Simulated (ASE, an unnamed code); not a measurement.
**Convergence of a linear-scaling basis for C2/c (COD entry) CaAlF5, displaced supercell (56 atoms)**

Aim: test how closely localised support functions follow the reference on C2/c (COD entry) CaAlF5, displaced supercell (56 atoms), and at what cost. A setting counts as converged where the r.m.s. difference of forces stays under 1 % of the r.m.s. force.

Method: Kohn-Sham DFT, PBE, PAW (set soft_2), plane waves, in the unnamed code.

## (1) Set-up

The cell holds 56 atoms: 8 Ca, 8 Al and 40 F. Cell: a = 8.712 Å, b = 12.634 Å, c = 7.349 Å, α = 90.0°, β = 115.0°, γ = 90.0°. It derives from CaAlF5 (C2/c, COD entry), repeated 1×2×1. C2/c (COD entry) CaAlF5 (cell 8.712, 6.317, 7.349, 90, 115, 90), 1 x 2 x 1 conventional cells; every coordinate displaced by a Gaussian of 0.03 Å.

## (2) Plane-wave single point

This run is the reference for what follows, at a cutoff of 420 eV.

input.yaml reads:

```yaml
crystal:
  lattice:
    - [8.712, 0.0, 0.0]
    - [0.0, 12.634, 0.0]
    - [-3.11047, 0.0, 6.65829]
  atoms:
    - { symbol: Ca, position: [0.9968, 0.27247, 0.74443] }
    - { symbol: Ca, position: [0.49892, 0.02156, 0.75356] }
    - { symbol: Ca, position: [0.00468, 0.2301, 0.24973] }
    - { symbol: Ca, position: [0.50189, 0.47878, 0.24895] }
    - { symbol: Al, position: [0.0023, 0.00171, 0.49907] }
    - { symbol: Al, position: [0.99658, 0.99829, 0.00118] }
    - { symbol: Al, position: [0.49332, 0.24832, 0.49465] }
    - { symbol: Al, position: [0.49928, 0.25248, 0.99645] }
    - { symbol: F, position: [0.99141, 0.4731, 0.74677] }
    - { symbol: F, position: [0.50399, 0.21969, 0.75503] }
    - { symbol: F, position: [0.99797, 0.03082, 0.24942] }
    - { symbol: F, position: [0.50493, 0.2792, 0.24627] }
    - { symbol: F, position: [0.00695, 0.35874, 0.47119] }
    - { symbol: F, position: [0.98965, 0.35244, 0.02504] }
    - { symbol: F, position: [0.50011, 0.1073, 0.47618] }
    - { symbol: F, position: [0.4861, 0.10818, 0.02734] }
    - { symbol: F, position: [0.98861, 0.13677, 0.52257] }
    - { symbol: F, position: [0.01639, 0.13826, 0.98109] }
    - { symbol: F, position: [0.4871, 0.3887, 0.52454] }
    - { symbol: F, position: [0.52019, 0.38712, 0.97475] }
    - { symbol: F, position: [0.27896, 0.23972, 0.38388] }
    - { symbol: F, position: [0.72677, 0.24273, 0.11066] }
    - { symbol: F, position: [0.77913, 0.49029, 0.38682] }
    - { symbol: F, position: [0.22597, 0.49032, 0.11115] }
    - { symbol: F, position: [0.72581, 0.25715, 0.613] }
    - { symbol: F, position: [0.27278, 0.25948, 0.88866] }
    - { symbol: F, position: [0.21712, 0.00811, 0.59863] }
    - { symbol: F, position: [0.78015, 0.01072, 0.88768] }
    - { symbol: Ca, position: [0.99829, 0.76799, 0.74915] }
    - { symbol: Ca, position: [0.50605, 0.52014, 0.74458] }
    - { symbol: Ca, position: [0.99421, 0.72988, 0.24937] }
    - { symbol: Ca, position: [0.5004, 0.9752, 0.24274] }
    - { symbol: Al, position: [0.9957, 0.49996, 0.50602] }
    - { symbol: Al, position: [0.00414, 0.50169, 0.99991] }
    - { symbol: Al, position: [0.49831, 0.75153, 0.49403] }
    - { symbol: Al, position: [0.50301, 0.74813, 0.99604] }
    - { symbol: F, position: [0.99468, 0.97467, 0.74866] }
    - { symbol: F, position: [0.49893, 0.71766, 0.74425] }
    - { symbol: F, position: [0.99677, 0.52975, 0.25547] }
    - { symbol: F, position: [0.49679, 0.7858, 0.24096] }
    - { symbol: F, position: [0.0102, 0.86007, 0.47476] }
    - { symbol: F, position: [0.99166, 0.86133, 0.0257] }
    - { symbol: F, position: [0.50967, 0.60967, 0.47233] }
    - { symbol: F, position: [0.4928, 0.61081, 0.03311] }
    - { symbol: F, position: [0.99182, 0.6421, 0.52625] }
    - { symbol: F, position: [0.01278, 0.6403, 0.96468] }
    - { symbol: F, position: [0.48906, 0.89382, 0.53237] }
    - { symbol: F, position: [0.50987, 0.89006, 0.97704] }
    - { symbol: F, position: [0.2772, 0.74216, 0.38111] }
    - { symbol: F, position: [0.71327, 0.73819, 0.11356] }
    - { symbol: F, position: [0.78558, 0.99186, 0.39441] }
    - { symbol: F, position: [0.22198, 0.99271, 0.11515] }
    - { symbol: F, position: [0.72394, 0.75959, 0.62104] }
    - { symbol: F, position: [0.27798, 0.75747, 0.88667] }
    - { symbol: F, position: [0.22169, 0.50797, 0.61267] }
    - { symbol: F, position: [0.77299, 0.51225, 0.87691] }
kpoints:
  mp_grid: { grid: [1, 1, 2] }
hamiltonian:
  xc: pbe
scf:
  occupations: { method: fixed }
output:
  forces: true
  stress: true
  populations: intrinsic
  dos:
    method: { smearing: { sigma: 0.15 } }
    de: 0.1
    projected: { site_lists: { Al: [Al], Ca: [Ca], F: [F] } }
  eigenvalues: true
  write_density: true
  write_potential: true
  volumetric_format: npy
  elf: true
```

Launch:

```bash
$ dft run input.yaml --threads 4 --pin off --max-ram 8192MiB --backend cpu --events-out ev --progress --plain --runs-dir out
```

Numbers of over 12 decimals in the logs are rounded to 6 here.

The program printed:

```text
Engine: dft, aarch64-unknown-linux-gnu
Pseudopotentials: kind: paw
Pseudopotential: Ca, paw, valence charge 10, recommended cutoff 420 eV (normal), Ca.paw
Pseudopotential: Al, paw, valence charge 3, recommended cutoff 420 eV (normal), Al.paw
Pseudopotential: F, paw, valence charge 7, recommended cutoff 420 eV (normal), F.paw
[... 5 lines on functional and potentials left out ...]
Crystal: 56 atoms, lattice volume = 732.861 Å³
Basis set: ecut = 420 eV, 14359 PW (Γ), exchange–correlation on 120×180×100 points (8 copies of the dense FFT grid, shifted against one another)
Bands: 248, of which v1, the nominal top of the filled ones, is band 192 counted from 1 (191 counted from 0)
Symmetry: 1 space group operations
Space group: P1 (ITA 1), of the structure as read, at distance tolerance 9.0e-5 Å
k-points: 2
[... 7 lines on functional and potentials left out ...]
Initial density: superposition of atomic densities (neutral atoms: chi_scale 0, normalization atom), corrected by the library's trained network
Initial wavefunctions: pseudopotential atomic-orbital guess
Functional: x = pbe(κ = 0.804, μ = 0.219515), c = pbe(β = 0.066725)
SCF iter   1: F=—  HF=-51264.859234 eV  |F-HF|=—  |Δ(HF+E_count)|=         —  Δρ=9.33e-4  dr2=3.31e-3  ethr=1.77e-3  ⟨swp⟩=6.0  Hψ=1688  notcnv=0  defer=107
preconditioner: auto → Resta (q_TF=auto, 2.450 Å⁻¹)  ε∞=3.0  [insulator: Δε(μ)=7.040 eV  Ē_g=18.389 eV  n_scr=184 (ndim 8)  ℏωp=26.3 eV  f_vac=0.172  ε∞_Penn≈3.0]
SCF iter   2: F=—  HF=-51264.872457 eV  |F-HF|=—  |Δ(HF+E_count)|=   1.32e-2  Δρ=5.46e-4  dr2=9.56e-4  ethr=8.61e-7  ⟨swp⟩=4.5  Hψ=1113  notcnv=0  defer=108
SCF iter   3: F=—  HF=-51264.873590 eV  |F-HF|=—  |Δ(HF+E_count)|=   1.13e-3  Δρ=2.43e-4  dr2=2.57e-4  ethr=2.49e-7  ⟨swp⟩=2.0  Hψ=635  notcnv=0  defer=108
SCF iter   4: F=—  HF=-51264.874035 eV  |F-HF|=—  |Δ(HF+E_count)|=   4.45e-4  Δρ=1.25e-4  dr2=7.69e-5  ethr=6.68e-8  ⟨swp⟩=2.0  Hψ=591  notcnv=0  defer=108
SCF iter   5: F=—  HF=-51264.876003 eV  |F-HF|=—  |Δ(HF+E_count)|=   1.97e-3  Δρ=4.80e-5  dr2=1.46e-5  ethr=2.00e-8  ⟨swp⟩=2.0  Hψ=882  notcnv=0  defer=108
SCF iter   6: F=—  HF=-51264.876006 eV  |F-HF|=—  |Δ(HF+E_count)|=   2.90e-6  Δρ=2.81e-5  dr2=4.37e-6  ethr=3.81e-9  ⟨swp⟩=2.0  Hψ=599  notcnv=0  defer=108
SCF iter   7: F=—  HF=-51264.876007 eV  |F-HF|=—  |Δ(HF+E_count)|=   4.74e-7  Δρ=8.45e-6  dr2=2.89e-7  ethr=1.14e-9  ⟨swp⟩=2.0  Hψ=766  notcnv=0  defer=108
SCF iter   8: F=-51264.876007 eV  HF=-51264.876007 eV  |F-HF|=2.37e-8  |Δ(HF+E_count)|=   3.34e-8  Δρ=3.40e-6  dr2=5.30e-8  ethr=2.60e-11  ⟨swp⟩=20.5  Hψ=4724  notcnv=0
SCF 1 converged in 8 iterations: F = -51264.876007 eV  dr2 = 5.30e-8
  greatest PAW one-centre occupation: 0.995 electrons in one spin orbital (limit 2), on the Ca atom at site 2 (counted from 0), in its partial waves of l = 0
SCF converged after 8 iterations
Free energy (F): -51264.876007 eV
Harris-Foulkes:  -51264.876007 eV  (|F-HF|=2.37e-8)
Internal energy: -51264.876007 eV  (E = F + TS)
E sigma→0 (E₀):  -51264.876007 eV
Fermi energy:    1.675606 eV
--- Per-component energies (eV) ---
  E_band       = -2970.649605
  E_kinetic    = 10767.953255
  E_local      = -31539.381931  (includes V_loc(G=0)·N_el)
  E_nonlocal   = 3519.754859
  E_hartree    = 11609.851028
  E_xc         = -4637.657205
  E_vxc        = -5731.608902  (∫ρ·V_xc dr)
  E_paw        = -18642.911679  (= ΣΔE_a)
  E_vpaw       = -3207.173959  (= ΣTr[D̂ρ^β])
  E_aug_tail   = 0.083381  (compensation charges beyond the density's cutoff)
  E_ewald      = -22342.567715
  E_smearing   = -0.000000  (= −TS)
  E_closure    = -0.000000  (closes the sum)
  Σ components = -51264.876007   (vs F -51264.876007, Δ=0.00e0)
--- Forces (eV/Å), atoms counted from 1 ---
  atom   1  Ca    -0.00372315    -0.66190279     0.19869929
  atom   2  Ca     0.02968686     0.06174772    -0.06780854
  atom   3  Ca    -0.44137520    -0.50862228    -0.10548867
  atom   4  Ca     0.11899519    -0.15053474    -0.01196489
  atom   5  Al    -0.49051852    -0.74982486     0.04244293
  atom   6  Al     1.08239173     0.97971095     0.12025495
  atom   7  Al     1.68838361    -0.25074145     0.78120392
  atom   8  Al     0.14018125    -1.43698458     0.37202613
  atom   9  F      0.14767781    -0.24164806     0.30490489
  atom  10  F     -0.10182015     0.06289705    -0.46137217
  atom  11  F      0.01305619    -0.18077076    -0.24035296
  atom  12  F     -0.39066848     0.07381662     0.49592780
  atom  13  F      0.12014914    -0.22092218     0.15253693
  atom  14  F      0.10608692     1.18178290    -0.19377064
[...]
atom  55  F      0.03271217    -0.07354870     0.23355230
  atom  56  F      0.85370631    -0.16310764     0.67236803
  max |Σ_I F_I| component: 8.53e-5 eV/Å
--- Stress (GPa, compression-positive) ---
        4.907566      -0.082378       0.567208
       -0.082378       5.265502      -0.085910
        0.567206      -0.085910       4.046629
  P = ⅓ Tr σ = 4.7399 GPa (47.399 kbar)
--- Band table (eV) ---
  k-point 0: bands = ["-35.2089", "-35.0986", "-34.9804", "-34.8071", [... 232 levels ...], "12.6740", "12.7608", "12.8692", "12.9568", "13.2328", "13.2349", "13.3655", "13.4489", "13.5085", "13.5373", "13.5970", "13.6492"]
  k-point 1: bands = ["-35.2087", "-35.0981", "-34.9810", "-34.8073", [... 232 levels ...], "12.3509", "12.3722", "12.5174", "12.5462", "12.8227", "12.8736", "12.8881", "12.9817", "13.8347", "13.9896", "14.0873", "14.1003"]
--- intrinsic populations: 56 sites ---
  site symbol       q [e]
     0     Ca      8.1878
     1     Ca      8.1889
     2     Ca      8.1885
[...]
55      F      7.6842
  spilling = -0.000000 (of n_electrons = 384.000000)
```

Wall time 16 s (4 threads of Arm Neoverse V1, shared host); peak memory 1.8 GiB.

In the SCF lines HF is the Harris–Foulkes energy and dr2 the Hartree energy of the density residual, in eV; the loop may stop once dr2 is under the threshold and the program's other checks hold. Hψ counts applications of the Hamiltonian.

The run gave:

- free energy: -51264.8760 eV
- free energy per atom: -915.4442 eV/atom
- SCF cycles: 8
- pressure: 4.74 GPa
- r.m.s. force component: 0.5873 eV/Å
- longest force: 2.338 eV/Å
- Fermi energy: 1.676 eV
- gap (highest filled to lowest empty level): 7.048 eV

The r.m.s. force component of 0.59 eV/Å sets the scale for the differences below.

## (3) Support functions low

With localised support functions most steps grow linearly with size, though the diagonalisation grows faster unless the density matrix is cut; this run measures error and cost at this size. The level low gives here a grid of 54×72×48 points and a radius of 3.65 Å.

This step: Kohn-Sham DFT, PBE, PAW (set soft_2), localised support functions (low) (unnamed code).

input.yaml, the sections that differ from step 2:

```yaml
scf:
  occupations: { method: fixed }
  eigensolver: { kind: { support_functions: { accuracy: low } } }
  max_iter: 150
output:
  forces: true
  eigenvalues: true
# crystal, kpoints, hamiltonian: as in step 2
```

The program printed:

```text
Warning: scf.eigensolver.kind.support_functions: disabling space-group detection — the functions' gradient is summed over unrotated k-points, so no spatial operation reduces the k-mesh or symmetrises the density; time reversal is kept, so that k and −k are solved as one point where they differ and the mesh holds both, and exact exchange and, on two spinor components, a DFT+U term hold to it where the run has them: [...]
settings of this run that can trade accuracy for cost: scf.eigensolver.kind.support_functions; scf.eigensolver.kind.support_functions.accuracy: low [...]
[...]
Crystal: 56 atoms, lattice volume = 732.861 Å³
Basis set: ecut = 420 eV, 14359 PW (Γ), exchange–correlation on 144×180×120 points (8 copies of the dense FFT grid, shifted against one another)
Bands: 231, of which v1, the nominal top of the filled ones, is band 192 counted from 1 (191 counted from 0)
Symmetry: 1 space group operations
k-points: 2
[...]
Eigensolver: Support functions (low, 54×72×48 points, laid for a spacing of at most 0.181454 Å, radius 3.649620 Å, 1 species' potentials softened for the grid, 2 wholly corrected for its errors in the mean over positions, 3 with the egg-box correction, energy correction by stochastic trace)
[...]
SCF iter   1: F=—  HF=-51258.942955 eV  |F-HF|=—  |Δ(HF+E_count)|=         —  Δρ=7.12e-2  dr2=5.31e1  ethr=1.00e-1
[...]
SCF iter  10: F=—  HF=-51265.178591 eV  |F-HF|=—  |Δ(HF+E_count)|=   3.21e-3  Δρ=7.32e-5  dr2=3.33e-5  ethr=2.64e-8  κ⁻¹=1.3e-6(r=7)
SCF iter  11: F=-51265.180891 eV  HF=-51265.180895 eV  |F-HF|=3.42e-6  |Δ(HF+E_count)|=   2.30e-3  Δρ=1.74e-5  dr2=5.17e-6  ethr=8.68e-9
SCF 1 converged in 11 iterations: F = -51265.198608 eV  dr2 = 5.17e-6
[...]
SCF converged after 11 iterations
Stability not checked: this state was not tested for a lower state beside it, because the mixer in use, unlike msr1, does not test its closes by its own steps (another_mixer; see scf.mixing.algorithm and scf.lower_state_search)
Free energy (F): -51265.198608 eV
[...]
Internal energy: -51265.198608 eV  (E = F + TS)
E sigma→0 (E₀):  -51265.198608 eV
Fermi energy:    1.675113 eV
[...]
Σ components = -51265.198608   (vs F -51265.198608, Δ=0.00e0)
--- Forces (eV/Å), atoms counted from 1 ---
  atom   1  Ca    -0.00392878    -0.66202701     0.19899709
  atom   2  Ca     0.02960687     0.06167723    -0.06763816
  atom   3  Ca    -0.44167508    -0.50838268    -0.10575023
  atom   4  Ca     0.11908257    -0.15040194    -0.01163895
[...]
atom  56  F      0.85421148    -0.16393491     0.67267159
  max |Σ_I F_I| component: 1.23e-3 eV/Å
--- Band table (eV) ---
[...]
```

The job ended after 1.7 min (4 threads; peak memory 2.8 GiB).

The program notes that the band table was not solved further than the SCF left it and it switched symmetry off.

Keys that differ from the reference: support_functions.accuracy = "low" and scf.max_iter = 150.

Forces differ from the reference by 0.93 meV/Å r.m.s., 0.16 % of their size, well within a tolerance of 1 %; the energy by -5.8 meV/atom. It took 1.7 min and 11 cycles; the reference's time can't be set against it, since the two runs asked for unlike analyses.

## (4) Support functions medium

The level medium is asked for. Here it resolves to the same grid and radius as in the run with support functions low, so the basis is not new. Besides, the program derives a nominal cutoff of 631 eV for this run, against the reference's 420.

This step: Kohn-Sham DFT, PBE, PAW (set soft_2), localised support functions (medium) (unnamed code).

input.yaml, the sections that differ from step 3:

```yaml
scf:
  occupations: { method: fixed }
  eigensolver: { kind: { support_functions: { accuracy: medium } } }
  max_iter: 150
# crystal, kpoints, hamiltonian, output: as in step 3
```

The program printed:

```text
[...]
Warning: basis.ecutwfc = 631 eV, auto-derived: no grid that the accuracy of the support functions lays serves the files at the lower one that their records recommend; a deck with other species or settings can derive another value
[...]
Crystal: 56 atoms, lattice volume = 732.861 Å³
Basis set: ecut = 631 eV, 26317 PW (Γ), exchange–correlation on 144×216×128 points (8 copies of the dense FFT grid, shifted against one another)
Bands: 231, of which v1, the nominal top of the filled ones, is band 192 counted from 1 (191 counted from 0)
Symmetry: 1 space group operations
k-points: 2
[...]
Eigensolver: Support functions (medium, 54×72×48 points, laid for a spacing of at most 0.179762 Å, radius 3.649620 Å, 1 species' potentials softened for the grid, 2 wholly corrected for its errors in the mean over positions, 3 with the egg-box correction, energy correction by stochastic trace)
[...]
SCF iter   1: F=—  HF=-51258.952642 eV  |F-HF|=—  |Δ(HF+E_count)|=         —  Δρ=7.12e-2  dr2=5.31e1  ethr=1.00e-1
[...]
SCF iter  12: F=—  HF=-51265.182734 eV  |F-HF|=—  |Δ(HF+E_count)|=   1.74e-3  Δρ=1.53e-5  dr2=1.97e-6  ethr=1.35e-9  κ⁻¹=2.0e-6(r=7)
SCF iter  13: F=-51265.182733 eV  HF=-51265.182733 eV  |F-HF|=2.63e-7  |Δ(HF+E_count)|=   4.80e-7  Δρ=5.87e-6  dr2=4.13e-7  ethr=5.12e-10
SCF 1 converged in 13 iterations: F = -51265.198751 eV  dr2 = 4.13e-7
[...]
SCF converged after 13 iterations
[...]
Free energy (F): -51265.198751 eV
[...]
Internal energy: -51265.198751 eV  (E = F + TS)
E sigma→0 (E₀):  -51265.198751 eV
Fermi energy:    1.676293 eV
[...]
Σ components = -51265.198751   (vs F -51265.198751, Δ=0.00e0)
--- Forces (eV/Å), atoms counted from 1 ---
  atom   1  Ca    -0.00374914    -0.66187396     0.19897849
  atom   2  Ca     0.02958179     0.06183500    -0.06763032
  atom   3  Ca    -0.44153425    -0.50861601    -0.10557783
  atom   4  Ca     0.11899566    -0.15053784    -0.01170505
[...]
atom  56  F      0.85422242    -0.16392331     0.67273812
  max |Σ_I F_I| component: 8.79e-4 eV/Å
--- Band table (eV) ---
[...]
```

Wall time 2 min (4 threads); peak memory 2.9 GiB.

Keys that differ from the reference: support_functions.accuracy = "medium" and scf.max_iter = 150.

Forces differ from the reference by 0.93 meV/Å r.m.s., 0.16 % of their size, well within a tolerance of 1 %; the energy by -5.8 meV/atom. It took 2 min and 13 cycles; the reference's time can't be set against it, since the two runs asked for unlike analyses.

## (5) Support functions medium, radius 3.1 Å

The radius confines each support function; a larger one gives more freedom and more work per atom.

input.yaml, the sections that differ from step 4:

```yaml
scf:
  occupations: { method: fixed }
  eigensolver: { kind: { support_functions: { accuracy: medium, radius: 3.1 } } }
  max_iter: 150
# crystal, kpoints, hamiltonian, output: as in step 4
```

The program printed:

```text
Warning: scf.eigensolver.kind.support_functions: disabling space-group detection — the functions' gradient is summed over unrotated k-points, so no spatial operation reduces the k-mesh or symmetrises the density; time reversal is kept, so that k and −k are solved as one point where they differ and the mesh holds both, and exact exchange and, on two spinor components, a DFT+U term hold to it where the run has them: [...]
Warning: basis.ecutwfc = 631 eV, auto-derived: no grid that the accuracy of the support functions lays serves the files at the lower one that their records recommend; a deck with other species or settings can derive another value
settings of this run that can trade accuracy for cost: scf.eigensolver.kind.support_functions [...]
Engine: dft, aarch64-unknown-linux-gnu
Pseudopotentials: kind: paw
Pseudopotential: Ca, paw, valence charge 10, recommended cutoff 420 eV (normal), Ca.paw
Pseudopotential: Al, paw, valence charge 3, recommended cutoff 420 eV (normal), Al.paw
Pseudopotential: F, paw, valence charge 7, recommended cutoff 420 eV (normal), F.paw
[... 5 lines on functional and potentials left out ...]
Error: SCF: the radius of support functions is under 3.47 Å, the least for these sites at the functions' level (scf.eigensolver.kind.support_functions.accuracy). Use scf.eigensolver.kind: auto, or type scf.eigensolver.kind.support_functions.radius at least as long, [...]
```

Wall time 5 s (4 threads); peak memory 0.28 GiB.

The program refuses radii under 3.47 Å for these atoms at this level.

[end of part 1 of 2]

[Logs are printed without paths, hosts, clocks, repeated set-up lines and the standing remarks that a program may print on its own settings, such as how far it seeks lower states.]

[Hosts, paths, dates, database ids (printed as entryN), source tags and the programs' standing remarks are cut or masked in the printed files.]
